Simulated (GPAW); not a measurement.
**GeSe (Pnma): dielectric function**

Wanted: the dielectric function of GeSe (Pnma), with cost.

Method: PBE and many-body steps on it, plane waves, in GPAW 26.7.0.

The database entry behind the starting cell differs from later determinations by our own check (about 0.3 % short), so it need not match the best structure at ambient conditions.

### 1. The structure

The structure is orthorhombic, space group Pnma (No. 62). Conventional cell: a = 10.790 Å, b = 3.820 Å, c = 4.380 Å, α = 90.00°, β = 90.00°, γ = 90.00°. Nearest to Ge lie 3 Se at 2.54 to 2.58 Å. Nearest to Se lie 3 Ge at 2.54 to 2.58 Å. Farther neighbours and most contacts between anions are not listed.

Coordinates:

```
Ge Se
1.0
    10.79000    0.00000    0.00000
     0.00000    3.82000    0.00000
     0.00000    0.00000    4.38000
Ge Se
4 4
Direct
  0.12100 0.75000 0.89400
  0.62100 0.75000 0.60600
  0.37900 0.25000 0.39400
  0.87900 0.25000 0.10600
  0.85200 0.75000 0.49700
  0.35200 0.75000 0.00300
  0.64800 0.25000 0.99700
  0.14800 0.25000 0.50300
```

The cell and positions come from the Crystallography Open Database and are kept as given unless a step says otherwise.

### 2. Empty states on the mesh, 2×6×6 mesh, 240 bands

This step: GPAW 26.7.0; DFT, PBE, plane waves, PAW.

The sums over transitions need many empty states on a uniform mesh; this step solves for them.

File run.py:

```python
import json
import numpy as np
from gpaw.mpi import world
from gpaw import GPAW

calc = GPAW('gs.gpw').fixed_density(kpts={'size': (2, 6, 6), 'gamma': True},
    nbands=280,
    convergence={'bands': 240},
    txt='nscf.txt')
calc.write('full.gpw', mode='all')
res = {}
kpts = calc.get_ibz_k_points()
res['kpts'] = kpts
res['eigenvalues'] = [calc.get_eigenvalues(kpt=k) for k in range(len(kpts))]
res['n_electrons'] = calc.get_number_of_electrons()

if world.rank == 0:
    with open('result.json', 'w') as f:
        json.dump(res, f, default=lambda x: x.tolist())
```

Launch:

```bash
$ mpirun -n 4 gpaw python run.py
```

Numbers of over 12 decimals in the logs are rounded to 6 here.

What it wrote:

```text
Diagonalizing LCAO Hamiltonian
Converting LCAO to pw mode
convergence criteria:
- Maximum integral of absolute [eigenst]ate change: 4e-08 eV^2 / valence electron
maximum number of iterations: 100

SCF iterations
|iter     |     time |      energy | eigst |  dens |
|iter:   1|  |             | +4.20 |       |
|iter:   2|  |             | +3.02 |       |
|iter:   3|  |             | +1.91 |       |
[...]
|iter:  13|  |             | -6.54 |       |
|iter:  14|  |             | -6.98 |       |
|iter:  15|  |             | -7.42c|       |
SCF steps: 15
  __  _  _
 | _ |_)|_||  |
 |__||  | ||/\| - 26.7.0

Input parameters:
  mode=PW(ecut=450.000000),
  convergence={'bands': 240},
  gpts=array([54, 20, 24]),
  kpts=MonkhorstPack(size=(2, 6, 6), gamma=True),
  maxiter=100,
  nbands=280,
  occupations=Occupations(name='fermi-dirac', width=0.001, fixmagmom=False),
  parallel={},
  xc=XC(name='PBE')
# Writing to full.gpw (mode='all')
  [... matrices ...]

timing:  # [seconds]
  Total: 0.187  # ━━━━━━━━━━━━━━━━━━━━━━━━━━━━━━━━━━━━━━━━━━━━━━━━━━━━━━━━━━━
```

Wall time 7.7 min (4 MPI ranks of Arm Neoverse V1, shared host); peak memory 1.8 GiB.

This step gave:

```
gap                                                           : 0.6254 eV
k of the valence top                                          : 0, 0, 0.3333
k of the conduction bottom                                    : 0, 0, 0
least direct gap                                              : 0.7203 eV
k points computed                                             : 40
lowest point of the top converged band, above the valence top : 55.1758 eV
```

On this mesh the gap is 0.625 eV.

### 3. RPA response

The response function is computed on a frequency grid, with local fields up to the given cutoff.

This step: linear response, RPA, on PBE, plane waves, PAW.

File run.py:

```python
import json
import numpy as np
from gpaw.mpi import world
from gpaw.response.df import DielectricFunction

df = DielectricFunction('full.gpw',
    ecut=50,
    nbands=240,
    eta=0.2,
    frequencies={'type': 'nonlinear', 'domega0': 0.05, 'omega2': 10.0},
    intraband=False,
    txt='df.txt')
res = {'optical': {}, 'eels': []}
for d in 'xyz':
    y0, y = df.get_dielectric_function(direction=d, xc='RPA', filename=None)
    res['optical'][d] = [y0.real, y0.imag, y.real, y.imag]
res['w'] = df.get_frequencies()
for q_c in [[0.5, 0, 0], [1.0, 0, 0], [1.5, 0, 0]]:
    res['eels'].append(df.get_eels_spectrum(q_c=q_c, xc='RPA', filename=None))

if world.rank == 0:
    with open('result.json', 'w') as f:
        json.dump(res, f, default=lambda x: x.tolist())
```

Launch:

```bash
$ mpirun -n 4 gpaw python run.py
```

What it wrote:

```text
Using integrator: PointIntegrator
NonLinearFrequencyDescriptor(from 0.000 to 72.321 eV, 363 points)
Nonperiodic BCs:  [False False False]
Using integrator: PointIntegrator
NonLinearFrequencyDescriptor(from 0.000 to 72.321 eV, 363 points)
Nonperiodic BCs:  [False False False]

Calculating chi0 body with:
    Ground state adapter containing:
    Number of spins: 1
    Number of kpoints: 72
    Number of irreducible kpoints: 40
    Number of completely occupied states: 20
    Number of partially occupied states: 20
    Occupied states memory: 7.91015625 M / cpu

    Linear response parametrization:
    q_c: [0.0, 0.0, 0.0]
    Number of frequency points: 363
    Planewave cutoff: 50.0
    Number of bands: 240
    Number of planewaves: 141
    Broadening (eta): 0.2
    comm.size: 4
    kncomm.size: 4
    blockcomm.size: 1

    Memory estimate of potentially large arrays:
        chi0_wGG: 110.119675 M / cpu
Integrating chi0 body.

Symmetries of q_c:
    Direct symmetries (Uq -> q): 2
    Indirect symmetries (TUq -> q): 0
In total 2 allowed symmetries.

  [... matrices ...]
40 groups of equivalent kpoints. 44.444444% reduction.

Integral kind: spectral function

Calculating chi0 optical extensions with:
    Ground state adapter containing:
    Number of spins: 1
    Number of kpoints: 72
    Number of irreducible kpoints: 40
    Number of completely occupied states: 20
    Number of partially occupied states: 20
    Occupied states memory: 7.91015625 M / cpu

    Linear response parametrization:
    Number of frequency points: 363
    Planewave cutoff: 50.0
    Number of bands: 240
    Number of planewaves: 141
    Broadening (eta): 0.2
Integrating chi0 head and wings.

Symmetries of q_c:
    Direct symmetries (Uq -> q): 2
    Indirect symmetries (TUq -> q): 0
In total 2 allowed symmetries.

  [... matrices ...]
40 groups of equivalent kpoints. 44.444444% reduction.

Integral kind: spectral function wings

Calculating chi0 body with:
    Ground state adapter containing:
    Number of spins: 1
    Number of kpoints: 72
    Number of irreducible kpoints: 40
    Number of completely occupied states: 20
    Number of partially occupied states: 20
    Occupied states memory: 7.91015625 M / cpu

    Linear response parametrization:
    q_c: [0.5, 0.0, 0.0]
    Number of frequency points: 363
    Planewave cutoff: 50.0
    Number of bands: 240
    Number of planewaves: 160
    Broadening (eta): 0.2
    comm.size: 4
    kncomm.size: 4
    blockcomm.size: 1

    Memory estimate of potentially large arrays:
        chi0_wGG: 141.796875 M / cpu
Integrating chi0 body.

Symmetries of q_c:
    Direct symmetries (Uq -> q): 2
    Indirect symmetries (TUq -> q): 0
In total 2 allowed symmetries.

  [... matrices ...]
40 groups of equivalent kpoints. 44.444444% reduction.

Integral kind: spectral function

[... 2 further calls ...]
```

Wall time 2 min (4 MPI ranks); peak memory 2.8 GiB; 7.9 min of CPU time.

Numbers from this step:

```
ε at zero frequency           : 18.44
the same without local fields : 20.50
```

The static value is 18.44.

The ε₂ has structure finer than the step of the table below, so its rows give means over 2 eV, whole bins alone (the curve runs from 0 to 39.8 eV). Peaks (eV: height): xx, no local fields 1.6: 28.5, 3.2: 22.0; xx, local fields 1.6: 26.6; yy, no local fields 2.6: 27.5; yy, local fields 2.6: 23.8; zz, no local fields 3.2: 25.

RPA, broadening 0.2 eV. The ε₂ by photon energy; means over each step:

| photon energy (eV) | xx, no local fields | xx, local fields | yy, no local fields | yy, local fields | zz, no local fields | zz, local fields |
| --- | --- | --- | --- | --- | --- | --- |
| 2 | 19.8 | 18.5 | 14.4 | 12.8 | 13.6 | 11.7 |
| 4 | 17.0 | 13.3 | 17.0 | 15.7 | 17.8 | 15.7 |
| 6 | 7.46 | 6.38 | 6.51 | 6.10 | 6.01 | 5.61 |
| 8 | 3.18 | 3.10 | 3.13 | 2.72 | 3.12 | 2.59 |
| 10 | 2.55 | 2.54 | 2.09 | 1.86 | 2.33 | 2.10 |
| 12 | 1.07 | 1.52 | 1.12 | 1.14 | 1.35 | 1.46 |
| 14 | 0.626 | 0.802 | 0.603 | 0.627 | 0.652 | 0.818 |
| 16 | 0.447 | 0.486 | 0.462 | 0.430 | 0.467 | 0.501 |
| 18 | 0.304 | 0.360 | 0.331 | 0.374 | 0.326 | 0.381 |
| 20 | 0.197 | 0.291 | 0.204 | 0.317 | 0.212 | 0.301 |
| 22 | 0.155 | 0.215 | 0.146 | 0.212 | 0.146 | 0.218 |
| 24 | 0.108 | 0.162 | 0.104 | 0.156 | 0.111 | 0.178 |
| 26 | 0.0820 | 0.124 | 0.0832 | 0.127 | 0.0807 | 0.129 |
| 28 | 0.0643 | 0.108 | 0.0668 | 0.106 | 0.0692 | 0.119 |
| 30 | 0.0514 | 0.0892 | 0.0556 | 0.0993 | 0.0515 | 0.0982 |
| 32 | 0.0450 | 0.0794 | 0.0420 | 0.0823 | 0.0415 | 0.0838 |
| 34 | 0.0366 | 0.0742 | 0.0343 | 0.0731 | 0.0314 | 0.0673 |
| 36 | 0.0271 | 0.0614 | 0.0280 | 0.0635 | 0.0253 | 0.0539 |
| 38 | 0.0223 | 0.0466 | 0.0211 | 0.0513 | 0.0219 | 0.0449 |

Optical limit, local fields. Table of loss function by energy loss; read off at these points:

| energy loss (eV) | xx | yy | zz |
| --- | --- | --- | --- |
| 0.0 | 0 | 0 | 0 |
| 1.0 | 0.00504 | 0.00370 | 0.0105 |
| 2.0 | 0.0333 | 0.0207 | 0.0298 |
| 3.0 | 0.0568 | 0.0394 | 0.0408 |
| 4.0 | 0.0747 | 0.0608 | 0.0564 |
| 5.0 | 0.109 | 0.0966 | 0.103 |
| 6.0 | 0.118 | 0.107 | 0.115 |
| 7.0 | 0.192 | 0.169 | 0.196 |
| 8.0 | 0.217 | 0.240 | 0.309 |
| 9.0 | 0.364 | 0.297 | 0.341 |
| 10.0 | 0.311 | 0.376 | 0.378 |
| 11.0 | 0.358 | 0.431 | 0.460 |
| 12.0 | 0.409 | 0.564 | 0.544 |
| 13.0 | 0.489 | 0.652 | 0.594 |
| 14.0 | 0.687 | 1.02 | 0.898 |
| 15.0 | 0.981 | 1.64 | 1.21 |
| 16.0 | 1.51 | 2.35 | 1.80 |
| 16.2 | 1.64 | 2.49 | 2.06 |
| 17.0 | 2.29 | 2.46 | 2.42 |
| 17.2 | 2.43 | 2.43 | 2.54 |
| 18.0 | 2.88 | 2.35 | 2.46 |
| 19.0 | 2.64 | 2.04 | 2.43 |
| 20.0 | 2.86 | 2.17 | 2.18 |
| 21.0 | 2.15 | 1.69 | 1.69 |
| 22.0 | 1.54 | 1.21 | 1.24 |
| 23.0 | 1.19 | 1.01 | 1.01 |
| 24.0 | 0.806 | 0.639 | 0.761 |
| 25.0 | 0.688 | 0.516 | 0.615 |
| 26.0 | 0.456 | 0.410 | 0.439 |
| 27.0 | 0.384 | 0.352 | 0.354 |
| 28.0 | 0.336 | 0.278 | 0.326 |
| 29.0 | 0.271 | 0.263 | 0.294 |
| 30.0 | 0.227 | 0.239 | 0.232 |
| 31.0 | 0.197 | 0.195 | 0.206 |
| 32.0 | 0.180 | 0.175 | 0.182 |
| 33.0 | 0.160 | 0.155 | 0.171 |
| 34.0 | 0.153 | 0.142 | 0.132 |
| 35.0 | 0.141 | 0.125 | 0.121 |
| 36.0 | 0.122 | 0.116 | 0.0980 |
| 37.0 | 0.0959 | 0.113 | 0.0894 |
| 38.0 | 0.0882 | 0.0908 | 0.0771 |
| 39.0 | 0.0726 | 0.0641 | 0.0700 |

RPA, local fields; q along the first reciprocal vector. Table of -Im 1/eps(q) by energy loss; read off at these points:

| energy loss (eV) | q = 0.291 1/A | q = 0.873 1/A |
| --- | --- | --- |
| 0.0 | 0 | 0 |
| 1.0 | 0.00375 | 0.00399 |
| 2.0 | 0.0202 | 0.0220 |
| 3.0 | 0.0486 | 0.0681 |
| 4.0 | 0.0671 | 0.104 |
| 5.0 | 0.0947 | 0.0963 |
| 6.0 | 0.120 | 0.111 |
| 7.0 | 0.155 | 0.105 |
| 8.0 | 0.316 | 0.142 |
| 9.0 | 0.290 | 0.185 |
| 10.0 | 0.290 | 0.191 |
| 11.0 | 0.347 | 0.214 |
| 12.0 | 0.402 | 0.281 |
| 13.0 | 0.499 | 0.327 |
| 14.0 | 0.636 | 0.376 |
| 15.0 | 0.973 | 0.454 |
| 16.0 | 1.43 | 0.542 |
| 17.0 | 2.13 | 0.811 |
| 17.8 | 2.79 | 1.02 |
| 18.0 | 2.68 | 1.05 |
| 19.0 | 2.65 | 1.47 |
| 19.8 | 2.79 | 1.95 |
| 20.0 | 2.72 | 2.01 |
| 21.0 | 1.95 | 2.08 |
| 21.6 | 1.61 | 2.19 |
| 22.0 | 1.49 | 2.11 |
| 23.0 | 1.04 | 1.86 |
| 24.0 | 0.763 | 1.52 |
| 25.0 | 0.591 | 1.07 |
| 26.0 | 0.446 | 0.854 |
| 27.0 | 0.354 | 0.642 |
| 28.0 | 0.298 | 0.531 |
| 29.0 | 0.244 | 0.409 |
| 30.0 | 0.207 | 0.326 |
| 31.0 | 0.158 | 0.240 |
| 32.0 | 0.142 | 0.190 |
| 33.0 | 0.125 | 0.164 |
| 34.0 | 0.102 | 0.141 |
| 35.0 | 0.0853 | 0.112 |
| 36.0 | 0.0749 | 0.0947 |
| 37.0 | 0.0633 | 0.0827 |
| 38.0 | 0.0516 | 0.0744 |
| 39.0 | 0.0411 | 0.0631 |

### 4. ALDA response

This step: linear response, ALDA, on PBE, plane waves, PAW.

Edit run.py of step 3 so:

```diff
@@ -14,7 +14,7 @@
 for d in 'xyz':
-    y0, y = df.get_dielectric_function(direction=d, xc='RPA', filename=None)
+    y0, y = df.get_dielectric_function(direction=d, xc='ALDA', filename=None)
     res['optical'][d] = [y0.real, y0.imag, y.real, y.imag]
 res['w'] = df.get_frequencies()
-for q_c in [[0.5, 0, 0], [1.0, 0, 0], [1.5, 0, 0]]:
-    res['eels'].append(df.get_eels_spectrum(q_c=q_c, xc='RPA', filename=None))
+for q_c in [[1.5, 0, 0]]:
+    res['eels'].append(df.get_eels_spectrum(q_c=q_c, xc='ALDA', filename=None))
```

Launch:

```bash
$ mpirun -n 4 gpaw python run.py
```

What it wrote:

```text
Using integrator: PointIntegrator
NonLinearFrequencyDescriptor(from 0.000 to 72.321 eV, 363 points)
Nonperiodic BCs:  [False False False]
Using integrator: PointIntegrator
NonLinearFrequencyDescriptor(from 0.000 to 72.321 eV, 363 points)
Nonperiodic BCs:  [False False False]

Calculating chi0 body with:
    Ground state adapter containing:
    Number of spins: 1
    Number of kpoints: 72
    Number of irreducible kpoints: 40
    Number of completely occupied states: 20
    Number of partially occupied states: 20
    Occupied states memory: 7.91015625 M / cpu

    Linear response parametrization:
    q_c: [0.0, 0.0, 0.0]
    Number of frequency points: 363
    Planewave cutoff: 50.0
    Number of bands: 240
    Number of planewaves: 141
    Broadening (eta): 0.2
    comm.size: 4
    kncomm.size: 4
    blockcomm.size: 1

    Memory estimate of potentially large arrays:
        chi0_wGG: 110.119675 M / cpu
Integrating chi0 body.

Symmetries of q_c:
    Direct symmetries (Uq -> q): 2
    Indirect symmetries (TUq -> q): 0
In total 2 allowed symmetries.

  [... matrices ...]
40 groups of equivalent kpoints. 44.444444% reduction.

Integral kind: spectral function

Calculating chi0 optical extensions with:
    Ground state adapter containing:
    Number of spins: 1
    Number of kpoints: 72
    Number of irreducible kpoints: 40
    Number of completely occupied states: 20
    Number of partially occupied states: 20
    Occupied states memory: 7.91015625 M / cpu

    Linear response parametrization:
    Number of frequency points: 363
    Planewave cutoff: 50.0
    Number of bands: 240
    Number of planewaves: 141
    Broadening (eta): 0.2
Integrating chi0 head and wings.

Symmetries of q_c:
    Direct symmetries (Uq -> q): 2
    Indirect symmetries (TUq -> q): 0
[...]
RSHE of atom 2
      (l,m)   max weight  avg weight  included
[...]
[... further lines of this kind ...]
      In total: 1.000000 of the surface norm square is covered on average
      In total: 1.000000 of the surface norm square could be covered on average

[...]
(4,-2)  0.00000000  0.00000000  yes
      (4,-1)  0.00000000  0.00000000  yes
[...]
[... further lines of this kind ...]
[...]
Calculating ALDA kernel
Calculating f(G)
    Calculating PAW corrections

[...]
Calculating ALDA kernel
Calculating f(G)
    Calculating PAW corrections

[...]
[... matrices ...]

Calculating chi0 body with:
    Ground state adapter containing:
    Number of spins: 1
    Number of kpoints: 72
    Number of irreducible kpoints: 40
    Number of completely occupied states: 20
    Number of partially occupied states: 20
    Occupied states memory: 7.91015625 M / cpu

    Linear response parametrization:
    q_c: [1.5, 0.0, 0.0]
    Number of frequency points: 363
    Planewave cutoff: 50.0
    Number of bands: 240
    Number of planewaves: 160
    Broadening (eta): 0.2
    comm.size: 4
    kncomm.size: 4
    blockcomm.size: 1

    Memory estimate of potentially large arrays:
        chi0_wGG: 141.796875 M / cpu
Integrating chi0 body.

Symmetries of q_c:
    Direct symmetries (Uq -> q): 2
    Indirect symmetries (TUq -> q): 0
In total 2 allowed symmetries.

  [... matrices ...]
40 groups of equivalent kpoints. 44.444444% reduction.

Integral kind: spectral function

Calculating ALDA kernel
Calculating f(G)
    Calculating PAW corrections

[...]
RSHE of atom 6
      (l,m)   max weight  avg weight  included
      In total: 1.000000 of the surface norm square is covered on average
      In total: 1.000000 of the surface norm square could be covered on average

    RSHE of atom 7
      (l,m)   max weight  avg weight  included
      In total: 1.000000 of the surface norm square is covered on average
      In total: 1.000000 of the surface norm square could be covered on average
```

The job ended after 97 s (4 MPI ranks; peak memory 2.8 GiB).

Numbers from this step:

* ε at zero frequency: 19.31
* the same without local fields: 20.50

The static value is 19.31.

The ε₂ has structure finer than the step of the table below, so its rows give means over 2 eV, whole bins alone (the curve runs from 0 to 39.8 eV). Peaks (eV: height): xx, no local fields 1.6: 28.5, 3.2: 22.0; xx, local fields 1.6: 28.2; yy, no local fields 2.6: 27.5; yy, local fields 2.6: 26.4; zz, no local fields 3.2: 25.

ALDA, broadening 0.2 eV. The ε₂ by photon energy; means over each step:

| photon energy (eV) | xx, no local fields | xx, local fields | yy, no local fields | yy, local fields | zz, no local fields | zz, local fields |
| --- | --- | --- | --- | --- | --- | --- |
| 2 | 19.8 | 19.4 | 14.4 | 14.0 | 13.6 | 12.6 |
| 4 | 17.0 | 13.8 | 17.0 | 16.1 | 17.8 | 16.2 |
| 6 | 7.46 | 6.45 | 6.51 | 6.03 | 6.01 | 5.60 |
| 8 | 3.18 | 3.13 | 3.13 | 2.74 | 3.12 | 2.70 |
| 10 | 2.55 | 2.65 | 2.09 | 1.92 | 2.33 | 2.21 |
| 12 | 1.07 | 1.48 | 1.12 | 1.14 | 1.35 | 1.46 |
| 14 | 0.626 | 0.771 | 0.603 | 0.608 | 0.652 | 0.768 |
| 16 | 0.447 | 0.477 | 0.462 | 0.436 | 0.467 | 0.472 |
| 18 | 0.304 | 0.357 | 0.331 | 0.385 | 0.326 | 0.368 |
| 20 | 0.197 | 0.270 | 0.204 | 0.294 | 0.212 | 0.281 |
| 22 | 0.155 | 0.203 | 0.146 | 0.196 | 0.146 | 0.203 |
| 24 | 0.108 | 0.150 | 0.104 | 0.144 | 0.111 | 0.165 |
| 26 | 0.0820 | 0.116 | 0.0832 | 0.119 | 0.0807 | 0.121 |
| 28 | 0.0643 | 0.0983 | 0.0668 | 0.0978 | 0.0692 | 0.110 |
| 30 | 0.0514 | 0.0787 | 0.0556 | 0.0888 | 0.0515 | 0.0870 |
| 32 | 0.0450 | 0.0695 | 0.0420 | 0.0713 | 0.0415 | 0.0726 |
| 34 | 0.0366 | 0.0613 | 0.0343 | 0.0603 | 0.0314 | 0.0560 |
| 36 | 0.0271 | 0.0468 | 0.0280 | 0.0502 | 0.0253 | 0.0440 |
| 38 | 0.0223 | 0.0354 | 0.0211 | 0.0375 | 0.0219 | 0.0360 |

### 5. RPA response, local-field cutoff (2×6×6 mesh, 240 bands, screening to 5 eV, broadening 0.2 eV)

This step: linear response, RPA, on PBE, plane waves, PAW.

Edit run.py of step 4 so:

```diff
@@ -6,3 +6,3 @@
 df = DielectricFunction('full.gpw',
-    ecut=50,
+    ecut=5,
     nbands=240,
@@ -14,3 +14,3 @@
 for d in 'xyz':
-    y0, y = df.get_dielectric_function(direction=d, xc='ALDA', filename=None)
+    y0, y = df.get_dielectric_function(direction=d, xc='RPA', filename=None)
     res['optical'][d] = [y0.real, y0.imag, y.real, y.imag]
@@ -18,3 +18,3 @@
 for q_c in [[1.5, 0, 0]]:
-    res['eels'].append(df.get_eels_spectrum(q_c=q_c, xc='ALDA', filename=None))
+    res['eels'].append(df.get_eels_spectrum(q_c=q_c, xc='RPA', filename=None))
```

Launch:

```bash
$ mpirun -n 4 gpaw python run.py
```

What it wrote:

```text
Using integrator: PointIntegrator
NonLinearFrequencyDescriptor(from 0.000 to 72.321 eV, 363 points)
Nonperiodic BCs:  [False False False]
Using integrator: PointIntegrator
NonLinearFrequencyDescriptor(from 0.000 to 72.321 eV, 363 points)
Nonperiodic BCs:  [False False False]

Calculating chi0 body with:
    Ground state adapter containing:
    Number of spins: 1
    Number of kpoints: 72
    Number of irreducible kpoints: 40
    Number of completely occupied states: 20
    Number of partially occupied states: 20
    Occupied states memory: 7.91015625 M / cpu

    Linear response parametrization:
    q_c: [0.0, 0.0, 0.0]
    Number of frequency points: 363
    Planewave cutoff: 5.0
    Number of bands: 240
    Number of planewaves: 3
    Broadening (eta): 0.2
    comm.size: 4
    kncomm.size: 4
    blockcomm.size: 1

    Memory estimate of potentially large arrays:
        chi0_wGG: 0.049850 M / cpu
Integrating chi0 body.

Symmetries of q_c:
    Direct symmetries (Uq -> q): 2
    Indirect symmetries (TUq -> q): 0
In total 2 allowed symmetries.

  [... matrices ...]
40 groups of equivalent kpoints. 44.444444% reduction.

Integral kind: spectral function

Calculating chi0 optical extensions with:
    Ground state adapter containing:
    Number of spins: 1
    Number of kpoints: 72
    Number of irreducible kpoints: 40
    Number of completely occupied states: 20
    Number of partially occupied states: 20
    Occupied states memory: 7.91015625 M / cpu

    Linear response parametrization:
    Number of frequency points: 363
    Planewave cutoff: 5.0
    Number of bands: 240
    Number of planewaves: 3
    Broadening (eta): 0.2
Integrating chi0 head and wings.

Symmetries of q_c:
    Direct symmetries (Uq -> q): 2
    Indirect symmetries (TUq -> q): 0
In total 2 allowed symmetries.

  [... matrices ...]
40 groups of equivalent kpoints. 44.444444% reduction.

Integral kind: spectral function wings

Calculating chi0 body with:
    Ground state adapter containing:
    Number of spins: 1
    Number of kpoints: 72
    Number of irreducible kpoints: 40
    Number of completely occupied states: 20
    Number of partially occupied states: 20
    Occupied states memory: 7.91015625 M / cpu

    Linear response parametrization:
    q_c: [1.5, 0.0, 0.0]
    Number of frequency points: 363
    Planewave cutoff: 5.0
    Number of bands: 240
    Number of planewaves: 4
    Broadening (eta): 0.2
    comm.size: 4
    kncomm.size: 4
    blockcomm.size: 1

    Memory estimate of potentially large arrays:
        chi0_wGG: 0.088623046875 M / cpu
Integrating chi0 body.

Symmetries of q_c:
    Direct symmetries (Uq -> q): 2
    Indirect symmetries (TUq -> q): 0
In total 2 allowed symmetries.

  [... matrices ...]
40 groups of equivalent kpoints. 44.444444% reduction.

Integral kind: spectral function
```

Run time: 69 s. Hardware: 4 MPI ranks; peak memory 1.7 GiB; 4.6 min of CPU time.

Numbers from this step:

| Quantity | Value |
| --- | --- |
| ε at zero frequency | 20.45 |
| the same without local fields | 20.50 |

The static value is 20.45.

(Continued in part 2 of 2.)

[Paths, hosts, dates, memory and timing lines, banners, echoed tables and standing remarks are left out of the program output.]

[Logs are printed without paths, hosts, clocks, repeated set-up lines and the standing remarks that a program may print on its own settings, such as how far it seeks lower states.]

[Runs of the session that timed out or met a known fault of the program may be left out.]

[Hosts, paths, dates, database ids (printed as entryN), source tags and the programs' standing remarks are cut or masked in the printed files.]
